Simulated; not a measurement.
## Magnetic state of Cs2CuCl4 from several starts

A self-consistent run ends on one state, which hangs on the start. Several orders of Cs2CuCl4 are therefore started and their energies compared.

Main program and level: unnamed code; PBEsol with U = 6 eV on Cu d; plane-wave spin-polarised DFT, collinear, default PAW files, self-consistent single point.

## 1. The starting structure

Symmetry: Pnma, No. 62, orthorhombic system. The conventional cell has a = 9.719 Å, b = 7.658 Å, c = 12.358 Å, α = 90.00°, β = 90.00°, γ = 90.00°. Cs has 9 Cl at 3.41 to 3.92 Å and 1 Cu at 3.85 Å nearest. Cs has 11 Cl at 3.61 to 3.94 Å and 1 Cu at 3.89 Å nearest. Nearest to Cu lie 4 Cl at 2.17 to 2.25 Å. Nearest to Cl lie 1 Cu at 2.18 Å and 5 Cs at 3.41 to 3.86 Å. Cl has 1 Cu at 2.17 Å and 5 Cs at 3.49 to 3.94 Å nearest. Cl has 1 Cu at 2.25 Å and 5 Cs at 3.46 to 3.92 Å nearest. Farther neighbours and most contacts between anions are not listed.

## 2. Order 1, typed as ferro ++++

The first start has every moment pointing the same way.

The input, input.yaml:

```yaml
crystal:
  lattice:
    - [9.719, 0.0, 0.0]
    - [0.0, 7.658, 0.0]
    - [0.0, 0.0, 12.358]
  atoms:
    - { symbol: Cs, position: [0.9935, 0.75, 0.3263] }
    - { symbol: Cs, position: [0.5065, 0.25, 0.8263] }
    - { symbol: Cs, position: [0.4935, 0.75, 0.1737] }
    - { symbol: Cs, position: [0.0065, 0.25, 0.6737] }
    - { symbol: Cs, position: [0.1317, 0.25, 0.1018] }
    - { symbol: Cs, position: [0.3683, 0.75, 0.6018] }
    - { symbol: Cs, position: [0.6317, 0.25, 0.3982] }
    - { symbol: Cs, position: [0.8683, 0.75, 0.8982] }
    - { symbol: Cu, position: [0.232, 0.25, 0.4178], spin: 1.0 }
    - { symbol: Cu, position: [0.268, 0.75, 0.9178], spin: 1.0 }
    - { symbol: Cu, position: [0.732, 0.25, 0.0822], spin: 1.0 }
    - { symbol: Cu, position: [0.768, 0.75, 0.5822], spin: 1.0 }
    - { symbol: Cl, position: [0.334, 0.25, 0.5745] }
    - { symbol: Cl, position: [0.166, 0.75, 0.0745] }
    - { symbol: Cl, position: [0.834, 0.25, 0.9255] }
    - { symbol: Cl, position: [0.666, 0.75, 0.4255] }
    - { symbol: Cl, position: [0.294, 0.0, 0.35] }
    - { symbol: Cl, position: [0.206, 0.0, 0.85] }
    - { symbol: Cl, position: [0.794, 0.5, 0.15] }
    - { symbol: Cl, position: [0.706, 0.5, 0.65] }
    - { symbol: Cl, position: [0.706, 0.0, 0.65] }
    - { symbol: Cl, position: [0.794, 0.0, 0.15] }
    - { symbol: Cl, position: [0.206, 0.5, 0.85] }
    - { symbol: Cl, position: [0.294, 0.5, 0.35] }
    - { symbol: Cl, position: [0.003, 0.25, 0.3935] }
    - { symbol: Cl, position: [0.497, 0.75, 0.8935] }
    - { symbol: Cl, position: [0.503, 0.25, 0.1065] }
    - { symbol: Cl, position: [0.997, 0.75, 0.6065] }
magnetization:
  spin_polarized: true
kpoints:
  mp_grid: { grid: [4, 4, 4] }
hamiltonian:
  xc: pbesol
  hubbard: { sites: [{ species: Cu, l: d, u_eff: 6.0 }] }
scf:
  occupations: { method: fermi_dirac, width: 0.1 }
checkpoint:
  write: ground.run
  compress: false
  write_wavefunctions: false
  write_every: 100000
```

The run is started by

```bash
dft run input.yaml --threads 32 --pin off --max-ram 92160MiB --backend cuda --events-out ev --progress --plain --runs-dir out --max-vram 78GiB
```

Numbers of over 12 decimals in the logs are rounded to 6 here.

The log of the run:

```text
Cs: projections on atomic orbitals take those of the free atom [Kr 4d10] 5s2 5p6 6s1, of charge +0.00 (hamiltonian.pseudopotentials.projection_atoms); the dataset's partial waves leave at most 8.5e-6 of an orbital's norm unspanned inside its sphere
Cu: projections on atomic orbitals take those of the free atom [Ne] 3s2 3p6 3d10 4s1, of charge +0.00 (hamiltonian.pseudopotentials.projection_atoms); the dataset's partial waves leave at most 2.0e-6 of an orbital's norm unspanned inside its sphere
Cl: projections on atomic orbitals take those of the free atom [Ne] 3s2 3p5, of charge +0.00 (hamiltonian.pseudopotentials.projection_atoms); the dataset's partial waves leave at most 2.1e-7 of an orbital's norm unspanned inside its sphere
Engine: dft, aarch64-unknown-linux-gnu
Pseudopotentials: kind: paw
Pseudopotential: Cs, paw, valence charge 9, recommended cutoff 420 eV (normal), Cs.paw
Pseudopotential: Cu, paw, valence charge 19, recommended cutoff 420 eV (normal), Cu.paw
Pseudopotential: Cl, paw, valence charge 7, recommended cutoff 420 eV (normal), Cl.paw
Functional definition: PBEsol
  exchange = pbesol_x
  correlation = pbesol_c
concurrent solve slots: 28 of 32 are kept, ahead of what memory takes: no pass of the eigensolver takes more rounds on 28
[...]
Crystal: 28 atoms, lattice volume = 919.782 Å³
Basis set: ecut = 420 eV, 18005 PW (Γ)
Bands: 160, of which v1, the nominal top of the filled ones, is band 130 counted from 1 (129 counted from 0)
Symmetry: 8 space group operations
Space group: Pnma (ITA 62), of the structure as read, at distance tolerance 9.7e-5 Å
Magnetic group: BNS 62.441 (UNI 539), of the structure as read, at distance tolerance 9.7e-5 Å
k-points: 27 of 64
Non-local potential: Cs, projectors of the file, l = 0: 3, l = 1: 2, l = 2: 2, l = 3: 2
Non-local potential: Cu, projectors of the file, l = 0: 3, l = 1: 2, l = 2: 3, l = 3: 1
Non-local potential: Cl, projectors of the file, l = 0: 2, l = 1: 2, l = 2: 2
PAW form: soft (Blöchl's): semilocal exchange-correlation on the pseudo side does not see the compensation charge
PAW frozen core: Cs, regenerated for the run's functional, and the local potential with it (the file was generated under x = pbe(κ = 0.804, μ = 0.219515), c = pbe(β = 0.066725))
PAW frozen core: Cu, regenerated for the run's functional, and the local potential with it (the file was generated under x = pbe(κ = 0.804, μ = 0.219515), c = pbe(β = 0.066725))
PAW frozen core: Cl, regenerated for the run's functional, and the local potential with it (the file was generated under x = pbe(κ = 0.804, μ = 0.219515), c = pbe(β = 0.066725))
PAW one-centre angular grid: Cs, 194 points (default); XC on 64 Gauss nodes
PAW one-centre angular grid: Cu, 590 points (default); XC on 64 Gauss nodes
PAW one-centre angular grid: Cl, 110 points (default); XC on 64 Gauss nodes
Initial density: superposition of atomic densities (chi_scale 0.1, normalization cell, long waves kept (reshape's long-wave potential 0.00 eV rms))
Starting moments: Σ|m| = 4 μB on 4 of 28 sites
Initial wavefunctions: pseudopotential atomic-orbital guess
[...]
Functional: x = pbesol(κ = 0.804, μ = 0.123457), c = pbesol(β = 0.046)
SCF iter   1: F=—  HF=-88056.540646 eV  |F-HF|=—  |Δ(HF+E_count)|=         —  Δρ=4.03e-2 (↑2.26e-2 ↓4.03e-2)  dr2=2.46e1  dr2_m=5.67e0  M=2.350 μB ∫|m|=2.382 μB  β_m=0.30  ethr=3.10e-3  ⟨swp⟩=9.2  Hψ=39403  notcnv=0
preconditioner: auto → Kerker (q_TF=auto, 2.210 Å⁻¹)  [metal: Δε(μ)=0.014 eV  Ē_g=10.596 eV  σ=0.100 eV  W_gap=0.04  n_scr=178 (ndim 8)  ℏωp=17.8 eV  f_vac=0.005  D(μ)=18.72/eV (n_scr^D=110)]
spin=Collinear: Kerker preconditioning applied to the charge; magnetization (m = ρ↑ − ρ↓) channel mixes plain (no charge-response kernel on spin).
SCF iter   2: F=—  HF=-88052.819793 eV  |F-HF|=—  |Δ(HF+E_count)|=    3.72e0  Δρ=2.00e-2 (↑2.00e-2 ↓1.79e-2)  dr2=1.19e1  dr2_m=1.76e0  M=3.057 μB ∫|m|=3.100 μB  β_m=0.30  ethr=3.10e-3  ⟨swp⟩=2.0  Hψ=13972  notcnv=0  defer=1147
[...]
SCF iter  16: F=—  HF=-88049.097697 eV  |F-HF|=—  |Δ(HF+E_count)|=   6.05e-2  Δρ=3.67e-3 (↑3.67e-3 ↓3.64e-3)  dr2=4.41e-1  dr2_m=6.17e-6  M=3.986 μB ∫|m|=4.206 μB  β_m=0.30  ethr=1.91e-6  ⟨swp⟩=2.9  Hψ=16422  notcnv=0  defer=1196
Mixer restart at iter 16: flushing history
spin-set hold released at iteration 16 (site moments' squared step at or under half its running peak, from the soft ceiling on): the magnetisation degrees of freedom join the quasi-Newton model from the next iteration; the mixer history was flushed
SCF iter  17: F=—  HF=-88049.046505 eV  |F-HF|=—  |Δ(HF+E_count)|=   5.12e-2  Δρ=1.49e-3 (↑1.49e-3 ↓9.35e-4)  dr2=3.06e-2  dr2_m=8.11e-3  M=3.980 μB ∫|m|=4.191 μB  β_m=0.32  ethr=1.91e-6  ⟨swp⟩=3.0  Hψ=19188  notcnv=0  defer=1196
preconditioner: auto → Resta (q_TF=auto, 2.210 Å⁻¹)  ε∞=3.5  [insulator: Δε(μ)=0.793 eV  Ē_g=11.252 eV  σ=0.100 eV  W_gap=0.96  n_scr=178 (ndim 8)  ℏωp=17.8 eV  f_vac=0.080  D(μ)=0.49/eV (n_scr^D=0)  ε∞_Penn≈3.5]
spin=Collinear: Resta preconditioning applied to the charge; magnetization (m = ρ↑ − ρ↓) channel mixes plain (no charge-response kernel on spin).
SCF iter  18: F=—  HF=-88049.037000 eV  |F-HF|=—  |Δ(HF+E_count)|=   9.50e-3  Δρ=1.14e-3 (↑1.14e-3 ↓4.29e-4)  dr2=1.75e-2  dr2_m=3.73e-3  M=3.980 μB ∫|m|=4.194 μB  β_m=0.47  ethr=1.91e-6  ⟨swp⟩=2.0  Hψ=15900  notcnv=0  defer=1198
SCF iter  19: F=—  HF=-88049.033896 eV  |F-HF|=—  |Δ(HF+E_count)|=   3.10e-3  Δρ=9.52e-4 (↑1.85e-4 ↓9.52e-4)  dr2=4.29e-3  dr2_m=2.34e-3  M=3.977 μB ∫|m|=4.193 μB  β_m=0.73  ethr=1.91e-6  ⟨swp⟩=2.4  Hψ=14511  notcnv=0  defer=1198
SCF iter  20: F=—  HF=-88049.036677 eV  |F-HF|=—  |Δ(HF+E_count)|=   2.78e-3  Δρ=4.72e-4 (↑5.39e-5 ↓4.72e-4)  dr2=1.74e-3  dr2_m=4.77e-4  M=3.974 μB ∫|m|=4.192 μB  β_m=0.81  ethr=1.65e-6  ⟨swp⟩=2.0  Hψ=12734  notcnv=0  defer=1198
SCF iter  21: F=—  HF=-88049.036565 eV  |F-HF|=—  |Δ(HF+E_count)|=   1.12e-4  Δρ=3.11e-5 (↑3.11e-5 ↓2.21e-5)  dr2=1.93e-5  dr2_m=3.98e-7  M=3.974 μB ∫|m|=4.194 μB  β_m=0.89  ethr=6.69e-7  ⟨swp⟩=2.0  Hψ=12626  notcnv=0  defer=1198
SCF iter  22: F=—  HF=-88049.036994 eV  |F-HF|=—  |Δ(HF+E_count)|=   4.29e-4  Δρ=3.90e-5 (↑3.28e-6 ↓3.90e-5)  dr2=1.29e-5  dr2_m=3.08e-6  M=3.974 μB ∫|m|=4.195 μB  β_m=0.91  ethr=7.41e-9  ⟨swp⟩=2.0  Hψ=13504  notcnv=0  defer=1198
SCF iter  23: F=—  HF=-88049.036994 eV  |F-HF|=—  |Δ(HF+E_count)|=   1.14e-7  Δρ=1.36e-5 (↑1.38e-6 ↓1.36e-5)  dr2=1.87e-6  dr2_m=3.52e-7  M=3.974 μB ∫|m|=4.195 μB  β_m=0.92  ethr=4.97e-9  ⟨swp⟩=2.0  Hψ=11117  notcnv=0  defer=1198
SCF iter  24: F=-88049.036994 eV  HF=-88049.036994 eV  |F-HF|=1.89e-8  |Δ(HF+E_count)|=   9.03e-8  Δρ=1.81e-6 (↑4.41e-7 ↓1.81e-6)  dr2=4.20e-8  dr2_m=5.46e-9  M=3.974 μB ∫|m|=4.195 μB  ethr=3.85e-11  ⟨swp⟩=2.0  Hψ=22831  notcnv=0
SCF 1 converged in 24 iterations: F = -88049.036994 eV  dr2 = 4.20e-8
  greatest PAW one-centre occupation: 1.000 electrons in one spin orbital (limit 2), on the Cu atom at site 11 (counted from 0), in its partial waves of l = 0
SCF converged after 24 iterations
Magnetization: 3.9742 μB (131.9871 up, 128.0129 down)
Absolute magnetization: 4.1562 μB (∫|ρ↑−ρ↓|, with the PAW one-centre terms)
Spin contamination: 0.0081 ħ² per cell (⟨S²⟩ above its minimum at these occupations)
Per-site moments (μB) at R_I (Å): [(0.00596796, 1.406993), (0.00596796, 1.406993), (0.00596796, 1.406993), (0.00596796, 1.406993), (0.000992308, 1.488767), (0.000992308, 1.488767), (0.000992308, 1.488767), (0.000992308, 1.488767), (0.476487, 0.897170), (0.476487, 0.897170), (0.476487, 0.897170), (0.476487, 0.897170), (0.086532, 0.897392), (0.086532, 0.897392), (0.086532, 0.897392), (0.08653217906 [...]
Free energy (F): -88049.036994 eV
Harris-Foulkes:  -88049.036994 eV  (|F-HF|=1.89e-8)
Internal energy: -88048.995561 eV  (E = F + TS)
E sigma→0 (E₀):  -88049.016278 eV
Entropy (-TS):   -0.041433 eV (-1.480 meV/atom)
Fermi energy:    2.605535 eV
--- Per-component energies (eV) ---
  E_band       = -3251.785262
  E_kinetic    = 4907.983917
  E_local      = -36276.576234  (includes V_loc(G=0)·N_el)
  E_nonlocal   = 2290.062589
  E_hartree    = 15636.714050
  E_xc         = -3430.529221
  E_vxc        = -3408.702391  (∫ρ·V_xc dr)
  E_hubbard    = 3.444017  (on-site DFT+U / exact-exchange correction)
  E_vhub       = -107.289784  (the Hubbard potential's part of the band-sum identity)
  E_paw        = -56644.609183  (= ΣΔE_a)
  E_vpaw       = -1930.656866  (= ΣTr[D̂ρ^β])
  E_aug_tail   = 0.002496  (compensation charges beyond the density's cutoff)
  E_ewald      = -14538.720995
  E_core_change = 3.233003  (= ΣΔE_core)
  E_smearing   = -0.041433  (= −TS)
  E_closure    = -0.000000  (closes the sum)
  Σ components = -88049.036994   (vs F -88049.036994, Δ=0.00e0)
Occupation matrices written to <dir>
```

Elapsed: 5.9 s, on 1 × NVIDIA GB200 with 32 threads of Arm Neoverse V2, shared host; peak memory 2.1 GiB; 89 s of CPU time.

Site moment by element, in μB:

```tsv
element	atoms	mean	spread (r.m.s.)	least	largest
Cs	8	0.003	0.002	0.001	0.006
Cu	4	0.476	0.000	0.476	0.476
Cl	16	0.083	0.003	0.079	0.087
```

The atoms farthest from the mean of their element:

```tsv
atom	x, y, z (Å)	site moment (μB)
Cl25	0.03, 1.91, 4.86	0.079
Cl26	4.83, 5.74, 11.04	0.079
Cl27	4.89, 1.91, 1.32	0.079
Cl28	9.69, 5.74, 7.50	0.079
Cl13	3.25, 1.91, 7.10	0.087
Cl14	1.61, 5.74, 0.92	0.087
Cl15	8.11, 1.91, 11.44	0.087
Cl16	6.47, 5.74, 5.26	0.087
```

The run ends ferromagnetic, with moments up to 0.476 μB.

## 3. Start 2: antiferro +−+−

Opposed moments come next; the k mesh has the same density, so that energies compare.

The shells start from the occupation matrices of the lowest run so far, in the hope that the orders share one orbital state.

Edit input.yaml of step 2 so:

```diff
@@ -15,5 +15,5 @@
     - { symbol: Cu, position: [0.232, 0.25, 0.4178], spin: 1.0 }
-    - { symbol: Cu, position: [0.268, 0.75, 0.9178], spin: 1.0 }
+    - { symbol: Cu, position: [0.268, 0.75, 0.9178], spin: -1.0 }
     - { symbol: Cu, position: [0.732, 0.25, 0.0822], spin: 1.0 }
-    - { symbol: Cu, position: [0.768, 0.75, 0.5822], spin: 1.0 }
+    - { symbol: Cu, position: [0.768, 0.75, 0.5822], spin: -1.0 }
     - { symbol: Cl, position: [0.334, 0.25, 0.5745] }
@@ -40,5 +40,68 @@
   xc: pbesol
-  hubbard: { sites: [{ species: Cu, l: d, u_eff: 6.0 }] }
+  hubbard:
+    occupation_matrices:
+      a8_more:
+        matrix:
+          - [0.9954, 0.0007, 0.0, -0.0002, 0.0]
+          - [0.0007, 0.9956, 0.0, 0.0007, 0.0]
+          - [0.0, 0.0, 0.9957, 0.0, -0.0008]
+          - [-0.0002, 0.0007, 0.0, 0.9946, 0.0]
+          - [0.0, 0.0, -0.0008, 0.0, 0.9965]
+      a8_less:
+        matrix:
+          - [0.9449, 0.0709, 0.0, -0.1207, 0.0]
+          - [0.0709, 0.8972, 0.0, 0.1694, 0.0]
+          - [0.0, 0.0, 0.9952, 0.0, -0.0012]
+          - [-0.1207, 0.1694, 0.0, 0.7036, 0.0]
+          - [0.0, 0.0, -0.0012, 0.0, 0.9961]
+      a9_more:
+        matrix:
+          - [0.9954, -0.0007, 0.0, -0.0002, 0.0]
+          - [-0.0007, 0.9956, 0.0, -0.0007, 0.0]
+          - [0.0, 0.0, 0.9957, 0.0, 0.0008]
+          - [-0.0002, -0.0007, 0.0, 0.9946, 0.0]
+          - [0.0, 0.0, 0.0008, 0.0, 0.9965]
+      a9_less:
+        matrix:
+          - [0.9449, -0.0709, 0.0, -0.1207, 0.0]
+          - [-0.0709, 0.8972, 0.0, -0.1694, 0.0]
+          - [0.0, 0.0, 0.9952, 0.0, 0.0012]
+          - [-0.1207, -0.1694, 0.0, 0.7036, 0.0]
+          - [0.0, 0.0, 0.0012, 0.0, 0.9961]
+      a10_more:
+        matrix:
+          - [0.9954, -0.0007, 0.0, -0.0002, 0.0]
+          - [-0.0007, 0.9956, 0.0, -0.0007, 0.0]
+          - [0.0, 0.0, 0.9957, 0.0, 0.0008]
+          - [-0.0002, -0.0007, 0.0, 0.9946, 0.0]
+          - [0.0, 0.0, 0.0008, 0.0, 0.9965]
+      a10_less:
+        matrix:
+          - [0.9449, -0.0709, 0.0, -0.1207, 0.0]
+          - [-0.0709, 0.8972, 0.0, -0.1694, 0.0]
+          - [0.0, 0.0, 0.9952, 0.0, 0.0012]
+          - [-0.1207, -0.1694, 0.0, 0.7036, 0.0]
+          - [0.0, 0.0, 0.0012, 0.0, 0.9961]
+      a11_more:
+        matrix:
+          - [0.9954, 0.0007, 0.0, -0.0002, 0.0]
+          - [0.0007, 0.9956, 0.0, 0.0007, 0.0]
+          - [0.0, 0.0, 0.9957, 0.0, -0.0008]
+          - [-0.0002, 0.0007, 0.0, 0.9946, 0.0]
+          - [0.0, 0.0, -0.0008, 0.0, 0.9965]
+      a11_less:
+        matrix:
+          - [0.9449, 0.0709, 0.0, -0.1207, 0.0]
+          - [0.0709, 0.8972, 0.0, 0.1694, 0.0]
+          - [0.0, 0.0, 0.9952, 0.0, -0.0012]
+          - [-0.1207, 0.1694, 0.0, 0.7036, 0.0]
+          - [0.0, 0.0, -0.0012, 0.0, 0.9961]
+    sites:
+      - { site: 8, l: d, u_eff: 6.0, starting_ns: [{ spin: up, occupation_matrix: a8_more }, { spin: down, occupation_matrix: a8_less }] }
+      - { site: 9, l: d, u_eff: 6.0, starting_ns: [{ spin: up, occupation_matrix: a9_less }, { spin: down, occupation_matrix: a9_more }] }
+      - { site: 10, l: d, u_eff: 6.0, starting_ns: [{ spin: up, occupation_matrix: a10_more }, { spin: down, occupation_matrix: a10_less }] }
+      - { site: 11, l: d, u_eff: 6.0, starting_ns: [{ spin: up, occupation_matrix: a11_less }, { spin: down, occupation_matrix: a11_more }] }
 scf:
   occupations: { method: fermi_dirac, width: 0.1 }
+  lower_state_search: "off"
 checkpoint:
```

The log of the run:

```text
[...]
Crystal: 28 atoms, lattice volume = 919.782 Å³
Basis set: ecut = 420 eV, 18005 PW (Γ)
Bands: 160, of which v1, the nominal top of the filled ones, is band 130 counted from 1 (129 counted from 0)
Symmetry: 4 space group operations
[...]
k-points: 27 of 64 (time reversal used)
[...]
Starting moments: Σ|m| = 4 μB on 4 of 28 sites
Starting magnetic order: antiferromagnet; an inversion exchanges its spin sublattices: spin-degenerate at every k-point
[...]
SCF iter   1: F=—  HF=-88056.678238 eV  |F-HF|=—  |Δ(HF+E_count)|=         —  Δρ=2.44e-2 (↑2.44e-2 ↓2.44e-2)  dr2=2.07e1  dr2_m=2.50e0  M=-0.000 μB ∫|m|=3.747 μB  β_m=0.30  ethr=3.10e-3  ⟨swp⟩=7.0  Hψ=34930  notcnv=0  defer=987
[...]
SCF iter   2: F=—  HF=-88052.394073 eV  |F-HF|=—  |Δ(HF+E_count)|=    4.28e0  Δρ=1.51e-2 (↑1.51e-2 ↓1.51e-2)  dr2=9.22e0  dr2_m=8.21e-1  M=0.000 μB ∫|m|=3.968 μB  β_m=0.30  ethr=3.10e-3  ⟨swp⟩=3.3  Hψ=14076  notcnv=0  defer=1162
[...]
SCF iter   6: F=—  HF=-88049.006324 eV  |F-HF|=—  |Δ(HF+E_count)|=   3.86e-2  Δρ=1.40e-3 (↑1.40e-3 ↓1.40e-3)  dr2=3.18e-2  dr2_m=8.81e-3  M=-0.000 μB ∫|m|=4.128 μB  β_m=0.30  ethr=1.80e-5  ⟨swp⟩=2.9  Hψ=16668  notcnv=0  defer=1204
[...]
spin-set hold released at iteration 6 (site moments contracting): the magnetisation degrees of freedom join the quasi-Newton model from the next iteration; the mixer history was flushed
SCF iter   7: F=—  HF=-88049.021357 eV  |F-HF|=—  |Δ(HF+E_count)|=   1.50e-2  Δρ=8.22e-4 (↑8.22e-4 ↓8.22e-4)  dr2=1.05e-2  dr2_m=3.24e-3  M=0.000 μB ∫|m|=4.134 μB  β_m=0.57  ethr=1.22e-5  ⟨swp⟩=2.0  Hψ=7952  notcnv=0  defer=1204
[...]
SCF iter  11: F=—  HF=-88049.041307 eV  |F-HF|=—  |Δ(HF+E_count)|=   1.01e-4  Δρ=3.99e-5 (↑3.92e-5 ↓3.99e-5)  dr2=3.53e-5  dr2_m=5.07e-6  M=0.000 μB ∫|m|=4.146 μB  β_m=0.92  ethr=4.29e-8  ⟨swp⟩=2.0  Hψ=12284  notcnv=0  defer=1216
[...]
SCF iter  14: F=—  HF=-88049.042240 eV  |F-HF|=—  |Δ(HF+E_count)|=   2.00e-7  Δρ=8.72e-6 (↑7.95e-6 ↓8.72e-6)  dr2=1.49e-6  dr2_m=9.27e-8  M=-0.000 μB ∫|m|=4.145 μB  β_m=0.61  ethr=3.64e-10  ⟨swp⟩=2.0  Hψ=14552  notcnv=0  defer=1216
[...]
SCF iter  16: F=-88049.042240 eV  HF=-88049.042240 eV  |F-HF|=2.86e-8  |Δ(HF+E_count)|=   3.96e-8  Δρ=1.37e-6 (↑1.37e-6 ↓8.24e-7)  dr2=2.63e-8  dr2_m=1.83e-9  M=-0.000 μB ∫|m|=4.145 μB  ethr=3.85e-11  ⟨swp⟩=3.0  Hψ=17556  notcnv=0
SCF 1 converged in 16 iterations: F = -88049.042240 eV  dr2 = 2.63e-8
[...]
SCF converged after 16 iterations
Magnetization: -0.0000 μB (130.0000 up, 130.0000 down)
Absolute magnetization: 4.1058 μB (∫|ρ↑−ρ↓|, with the PAW one-centre terms)
[...]
Per-site moments (μB) at R_I (Å): [(0.00283539, 1.406993), (-0.00283528, 1.406993), (0.00283539, 1.406993), (-0.00283528, 1.406993), (0.00120474, 1.488767), (-0.00120468, 1.488767), (0.00120474, 1.488767), (-0.00120468, 1.488767), (0.474952, 0.897170), (-0.474966, 0.897170), (0.474952, 0.897170), (-0.474966, 0.897170), (0.083880, 0.897392), (-0.083878, 0.897392), (0.083880, 0.897392), (-0.08 [...]
Free energy (F): -88049.042240 eV
[...]
Internal energy: -88049.002480 eV  (E = F + TS)
E sigma→0 (E₀):  -88049.022360 eV
Entropy (-TS):   -0.039760 eV (-1.420 meV/atom)
Fermi energy:    2.610342 eV
[...]
--- Specified on-site occupations, and those of the state reported ---
  electrons in the specified blocks: 38.0592 specified, 38.0620 found
  site 10 (l=d) ↓: largest change of an orbital's occupation 0.0013; electrons 4.5370 specified, 4.5380 found; spectral distance 0.0008
[...]
site 11 (l=d) ↑: largest change of an orbital's occupation 0.0013; electrons 4.5370 specified, 4.5380 found; spectral distance 0.0008
[...]
Occupation matrices written to <dir>
```

It took 6.3 s on 1 × NVIDIA GB200 with 32 threads; peak memory 2.2 GiB; 67 s of CPU time.

Site moment by element, in μB:

```tsv
element	atoms	mean	spread (r.m.s.)	least	largest
Cs	8	0.000	0.002	-0.003	0.003
Cu	4	0.000	0.475	-0.475	0.475
Cl	16	0.000	0.081	-0.084	0.084
```

The atoms farthest from the mean of their element:

```tsv
atom	x, y, z (Å)	site moment (μB)
Cu12	7.46, 5.74, 7.19	-0.475
Cu11	7.11, 1.91, 1.02	0.475
Cu10	2.60, 5.74, 11.34	-0.475
Cu9	2.25, 1.91, 5.16	0.475
Cl16	6.47, 5.74, 5.26	-0.084
Cl14	1.61, 5.74, 0.92	-0.084
Cl15	8.11, 1.91, 11.44	0.084
Cl13	3.25, 1.91, 7.10	0.084
```

The run ends antiferromagnetic, with moments up to 0.475 μB, 0.187 meV an atom below the first run in free energy.

(Continued in part 2 of 2.)

[Logs and program files are shortened in this print: banners, set-up blocks, solver, clock and traceback lines can be left out without a mark of their own.]

[Logs are printed without paths, hosts, clocks, repeated set-up lines and the standing remarks that a program may print on its own settings, such as how far it seeks lower states.]

[Hosts, paths, dates, database ids (printed as entryN), source tags and the programs' standing remarks are cut or masked in the printed files.]

[Where a cell is said to come from a database of computed structures, the database is the Materials Project.]
